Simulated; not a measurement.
# Angle-resolved view of monolayer H-MoSe2, part 4 of 4

How far below the vacuum do the levels of monolayer H-MoSe2 lie, and where along the normal do they sit?

From the literature, measured:
- Band energy, valence band apex at Gamma against Fermi level: -2.3 eV (ARPES, He I; about one layer on sapphire(001), Se cap removed; 300 K; relative to the Fermi level, so depends on doping, substrate and possible charging). “Large-area epitaxial growth of MoSe2 via an incandescent molybdenum source”, 2015, arxiv:1509.02694.
- Band energy, STS feature V3 (band 2 along Gamma-K), depth below VBM: 1.1 eV (STS dI/dV peak; MBE ~0.8 ML film on epitaxial bilayer graphene; 5 K; Broadened STS peak covering two flat regions of band 2 (ARPES 1.08 and 1.20 eV)). “Observation of giant bandgap renormalization and excitonic effects in a monolayer transition metal dichalcogenide semiconductor”, 2014, arxiv:1404.2331.
- Work function, local work function difference between wire and hole regions (not absolute): 0.16 eV (field emission resonance spectroscopy with STM; MBE-grown islands on hBN nanomesh on Ru(0001); 77 K; Work function difference approximated from first field emission resonance peak; modulation imposed by underlying hBN/Ru moiré, not an absolute work function). “Band gap renormalization and work function tuning in MoSe2/hBN/Ru(0001) heterostructures”, 2016, arxiv:1609.01777.

DFT, PBEsol, plane-wave PAW, default files, scalar-relativistic.

So far, gap on the k-mesh (eV): 1.50 in steps 2, 3, 4, 5 and 6.

### Step 7. Field of 0.3 V/Å

A field of 0.3 V/Å is put across the sheet, as a gate would, with the atoms held; the dipole correction keeps the images out.

The input, input.yaml:

```yaml
crystal:
  lattice:
    - [3.2920018926, -3.0e-10, 0.0]
    - [-1.6460009461, 2.8509572685, 0.0]
    - [0.0, 0.0, 18.2255359994]
  atoms:
    - { symbol: Se, position: [0.0, 0.0, 0.5905236135] }
    - { symbol: Mo, position: [0.3333333333, 0.6666666667, 0.4999386044] }
    - { symbol: Se, position: [0.0, 0.0, 0.4093604481] }
kpoints:
  mp_grid: { grid: [12, 12, 1] }
  band_path:
    path:
      - [0.3333333333333, 0.3333333333333, 0.0]
      - [0.0, 0.0, 0.0]
      - [0.5, 0.0, 0.0]
      - [0.3333333333333, 0.3333333333333, 0.0]
    npoints: 16
scf:
  occupations: { method: fermi_dirac, width: 0.02 }
  n_extra_bands: 8
hamiltonian:
  xc: pbesol
  pseudopotentials: { kind: paw }
output:
  forces: true
  write_potential: true
  volumetric_format: []
  fatbands: true
efield:
  axis: 3
  dipole_correction: true
  amplitude: 0.3
```

Launch:

```bash
$ dft run input.yaml --threads 4 --pin off --max-ram 11264MiB --backend cpu --events-out ev --progress --plain --runs-dir out
```

Numbers of over 12 decimals in the logs are rounded to 6 here.

Output:

```text
[...]
Crystal: 3 atoms, lattice volume = 171.053 Å³
Basis set: ecut = 420 eV, 3397 PW (Γ), exchange–correlation on 48×48×250 points (8 copies of the dense FFT grid, shifted against one another)
Bands: 31, of which v1, the nominal top of the filled ones, is band 23 counted from 1 (22 counted from 0)
Symmetry: 6 space group operations
[...]
k-points: 19 of 144 (time reversal used)
[...]
SCF iter   1: F=—  HF=-15749.075306 eV  |F-HF|=—  |Δ(HF+E_count)|=         —  Δρ=4.23e-2  dr2=4.37e0  ethr=3.10e-3  p=0.090 e·Å  D=9.48e-2 V/Å  ΔV_dip=-1.73 eV  dr2_dipole=3.14e-4  V_vac-E_F(+/−)=6.52/3.54 eV  ⟨swp⟩=9.6  Hψ=3042  notcnv=0
[...]
SCF iter  10: F=-15748.002863 eV  HF=-15748.002863 eV  |F-HF|=4.52e-8  |Δ(HF+E_count)|=   8.31e-8  Δρ=4.27e-6  dr2=5.33e-8  ethr=2.17e-10  p=0.086 e·Å  D=9.12e-2 V/Å  ΔV_dip=-1.66 eV  dr2_dipole=9.07e-10  V_vac-E_F(+/−)=6.07/3.02 eV  ⟨swp⟩=19.6  Hψ=5201  notcnv=0
SCF 1 converged in 10 iterations: F = -15748.002863 eV  dr2 = 5.33e-8
[...]
SCF converged after 10 iterations
Free energy (F): -15748.002863 eV
[...]
Internal energy: -15748.002863 eV  (E = F + TS)
E sigma→0 (E₀):  -15748.002863 eV
Fermi energy:    1.476218 eV
Dipole field:    D = 0.091189 V/Å  (p = 0.086201 e·Å, saw-weighted, corrected)
Work function:   not extracted (applied field tilts the vacuum); planar V_es + V_field profile in the machine report
[...]
--- Forces (eV/Å), atoms counted from 1 ---
  atom   1  Se    -0.00000000    -0.00000000     0.07596199
  atom   2  Mo    -0.00000000     0.00000000    -0.03245864
  atom   3  Se    -0.00000000     0.00000000    -0.04349703
  max |Σ_I F_I| component: 6.33e-6 eV/Å
--- Band table (eV; the first three rows and the last of 19) ---
  k-point 0: bands = [... 19 lower, -1.0997, -0.4471, -0.4471, 0.4835, 3.6665, 3.6665, 3.9484, 3.9484, ... 4 higher]
  k-point 1: bands = [... 19 lower, -1.3733, -0.6062, -0.2683, 0.4531, 3.3813, 3.5131, 3.7867, 3.8284, ... 4 higher]
  k-point 2: bands = [... 19 lower, -1.0989, -0.9832, -0.2630, 0.2856, 2.8711, 3.1161, 3.4398, 4.1594, ... 4 higher]
  k-point 18: bands = [... 19 lower, -2.6987, -2.2360, -1.3685, 0.7260, 2.2264, 3.3728, 3.9182, 5.2530, ... 4 higher]
```

Run time: 10 s. Hardware: 4 threads of Arm Neoverse V1, shared host; peak memory 0.48 GiB; 40 s of CPU time.

Numbers from this step:

```
free energy                         : -15748.0029 eV
Fermi energy                        : 1.476 eV
dipole of the cell along the normal : 0.086 e*A
```

The electronic bands at the labelled points (eV, zero at the valence-band maximum; v1 is the highest filled band, c1 the lowest empty one):

| point | v4 | v3 | v2 | v1 | c1 | c2 | c3 | c4 |
| --- | --- | --- | --- | --- | --- | --- | --- | --- |
| K | -3.42 | -2.96 | -2.10 | 0.00 | 1.50 | 2.65 | 3.19 | 4.53 |
| halfway | -2.96 | -1.75 | -0.97 | -0.73 | 1.68 | 2.27 | 2.37 | 3.99 |
| Γ | -1.83 | -1.17 | -1.17 | -0.24 | 2.94 | 2.94 | 3.22 | 3.22 |
| halfway | -2.14 | -1.43 | -1.31 | -0.79 | 1.90 | 2.33 | 2.61 | 3.77 |
| M | -2.82 | -1.86 | -0.71 | -0.65 | 1.95 | 2.38 | 3.62 | 4.17 |
| halfway | -3.01 | -2.31 | -1.87 | -0.26 | 1.88 | 2.67 | 3.15 | 4.10 |
| K | -3.42 | -2.96 | -2.10 | 0.00 | 1.50 | 2.65 | 3.19 | 4.53 |

The electronic bands as a text plot (rows in eV, shown from -5.0 to 3.1 only):

```
    2.9 |  ++             ++++++++++++      ++             ++++
    2.6 |+++++++++++     + +++     +++++++++            ++++  +++
    2.3 |       +++++++++++          ++++ ++++ +++++++++
    1.9 |    ++++++   ++++              +++++++++++++++++++++
    1.6 |++++      +++                                       ++++
    1.2 |
    0.9 |
    0.6 |
    0.2 |
   -0.1 |****                *******                       ******
   -0.4 |    ****      ******       *****             *****
   -0.8 |        ************        *   ****  *******
   -1.1 |        *****       ******** ****  *****     **
   -1.5 |     ***          ***      **   *****          *
   -1.8 |  ***     ********   *****   ***     ****************
   -2.1 |**      **      * ***********   ****             *   ***
   -2.5 |       *      ** ****     *****     ****          *
   -2.8 |**   **    *******          ****        *********  *  **
   -3.2 |  *********  *  *              **                *****
   -3.5 |********   *****                ****                  **
   -3.8 | ***    *****                    ***********************
   -4.2 |*       **                           *
   -4.5 |*      *                              ***              *
   -4.9 | ******                                  **************
         K                      Γ                    M          K
```

Side by side:

| quantity | this run | base run | difference |
| --- | --- | --- | --- |
| gap on the k-mesh (eV) | 1.5004 | 1.5004 | 3.0e-5 |

On this path the gap is direct, 1.50 eV, with the valence top at K and the conduction bottom at K.

### Step 8. Field of 0.4 V/Å

A field of 0.4 V/Å is put across the sheet, as a gate would, with the atoms held; the dipole correction keeps the images out.

Edit input.yaml of step 7 so:

```diff
@@ -32,2 +32,2 @@
   dipole_correction: true
-  amplitude: 0.3
+  amplitude: 0.4
```

Output:

```text
[...]
Crystal: 3 atoms, lattice volume = 171.053 Å³
Basis set: ecut = 420 eV, 3397 PW (Γ), exchange–correlation on 48×48×250 points (8 copies of the dense FFT grid, shifted against one another)
Bands: 31, of which v1, the nominal top of the filled ones, is band 23 counted from 1 (22 counted from 0)
Symmetry: 6 space group operations
[...]
k-points: 19 of 144 (time reversal used)
[...]
SCF iter   1: F=—  HF=-15749.085340 eV  |F-HF|=—  |Δ(HF+E_count)|=         —  Δρ=4.23e-2  dr2=4.37e0  ethr=3.10e-3  p=0.122 e·Å  D=1.29e-1 V/Å  ΔV_dip=-2.35 eV  dr2_dipole=7.85e-4  V_vac-E_F(+/−)=6.99/3.06 eV  ⟨swp⟩=9.4  Hψ=3048  notcnv=0
[...]
SCF iter  10: F=-15748.012926 eV  HF=-15748.012926 eV  |F-HF|=4.55e-8  |Δ(HF+E_count)|=   1.82e-7  Δρ=4.63e-6  dr2=5.68e-8  ethr=2.17e-10  p=0.115 e·Å  D=1.22e-1 V/Å  ΔV_dip=-2.22 eV  dr2_dipole=2.26e-9  V_vac-E_F(+/−)=6.55/2.49 eV  ⟨swp⟩=19.8  Hψ=5113  notcnv=0
SCF 1 converged in 10 iterations: F = -15748.012926 eV  dr2 = 5.68e-8
[...]
SCF converged after 10 iterations
Free energy (F): -15748.012926 eV
[...]
Internal energy: -15748.012926 eV  (E = F + TS)
E sigma→0 (E₀):  -15748.012926 eV
Fermi energy:    1.473029 eV
Dipole field:    D = 0.121614 V/Å  (p = 0.114961 e·Å, saw-weighted, corrected)
Work function:   not extracted (applied field tilts the vacuum); planar V_es + V_field profile in the machine report
[...]
--- Forces (eV/Å), atoms counted from 1 ---
  atom   1  Se     0.00000000    -0.00000000     0.08340096
  atom   2  Mo    -0.00000000     0.00000000    -0.04387988
  atom   3  Se    -0.00000000     0.00000000    -0.03951220
  max |Σ_I F_I| component: 8.89e-6 eV/Å
--- Band table (eV; the first three rows and the last of 19) ---
  k-point 0: bands = [... 19 lower, -1.1039, -0.4503, -0.4503, 0.4811, 3.6625, 3.6625, 3.9462, 3.9462, ... 4 higher]
  k-point 1: bands = [... 19 lower, -1.3766, -0.6093, -0.2724, 0.4510, 3.3741, 3.5116, 3.7784, 3.8304, ... 4 higher]
  k-point 2: bands = [... 19 lower, -1.1027, -0.9858, -0.2676, 0.2838, 2.8635, 3.1151, 3.4364, 4.1566, ... 4 higher]
  k-point 18: bands = [... 19 lower, -2.7025, -2.2388, -1.3709, 0.7228, 2.2232, 3.3694, 3.9148, 5.2498, ... 4 higher]
```

Elapsed: 10 s, on 4 threads; peak memory 0.48 GiB.

This step gave:

```yaml
free_energy: -15748.0129 eV
fermi_energy: 1.473 eV
dipole_of_the_cell_along_the_normal: 0.115 e*A
```

The electronic bands at the labelled points (eV, zero at the valence-band maximum; v1 is the highest filled band, c1 the lowest empty one):

| point | v4 | v3 | v2 | v1 | c1 | c2 | c3 | c4 |
| --- | --- | --- | --- | --- | --- | --- | --- | --- |
| K | -3.42 | -2.96 | -2.09 | 0.00 | 1.50 | 2.65 | 3.19 | 4.53 |
| halfway | -2.96 | -1.76 | -0.97 | -0.73 | 1.68 | 2.27 | 2.37 | 3.99 |
| Γ | -1.83 | -1.17 | -1.17 | -0.24 | 2.94 | 2.94 | 3.22 | 3.22 |
| halfway | -2.14 | -1.43 | -1.31 | -0.79 | 1.89 | 2.33 | 2.61 | 3.77 |
| M | -2.82 | -1.86 | -0.71 | -0.65 | 1.95 | 2.38 | 3.62 | 4.17 |
| halfway | -3.01 | -2.31 | -1.87 | -0.26 | 1.88 | 2.67 | 3.15 | 4.10 |
| K | -3.42 | -2.96 | -2.09 | 0.00 | 1.50 | 2.65 | 3.19 | 4.53 |

Side by side:

| quantity | this run | base run | difference |
| --- | --- | --- | --- |
| gap on the k-mesh (eV) | 1.5005 | 1.5004 | 5.3e-5 |

The value for the gap on the k-mesh stays at 1.50 eV, as in step 4 (changed since: field along the normal (V/Å) 0.4).

### Step 9. What came out

```
ionisation potential          : 5.40 eV
electron affinity (Kohn–Sham) : 3.90 eV
```

In words: The valence top of monolayer H-MoSe2 lies 5.40 eV below the vacuum and the lowest empty level 3.90 eV. The gap on the path is direct at K. At 21.2 eV the valence spectrum has its highest listed peaks within 10.8 eV at 0.8 eV (Mo 4d), 1.6 eV (Se 4p), 3.0 eV (Se 4p) and 4.8 eV (Se 4p). At 1486.7 eV the valence spectrum has its highest listed peaks within 13 eV at 0.8 eV (Se 4p), 1.6 eV (Se 4p), 3.0 eV (Se 4p), 4.8 eV (Se 4p) and 12.5 eV (Se 4s). The shell named is the one with most of the intensity, cross sections included, not always the one with most states there. In the main run, from 1486.7 eV towards hard X-rays the Se 4s share grows by 30 points, as its cross section falls more slowly with photon energy than those of the shells it gains on. With a field of 0.4 V/Å along the normal, the gap stays within 0.02 eV. No difference from the measured values is worked out, since they weren't matched one to one with these outputs. The in-plane lattice is the parent's, not this functional's own, and band edges are sensitive to such strain. The affinity uses the Kohn–Sham gap, which is too small, so the true affinity is lower and the true ionisation potential usually higher.

[Logs are printed without paths, hosts, clocks, repeated set-up lines and the standing remarks that a program may print on its own settings, such as how far it seeks lower states.]

[Hosts, paths, dates, database ids (printed as entryN), source tags and the programs' standing remarks are cut or masked in the printed files.]

[Maps of the electrostatic potential energy from the program leave out the sawtooth potential of an applied field or a dipole correction, so their vacuum need not be flat; work functions include it.]
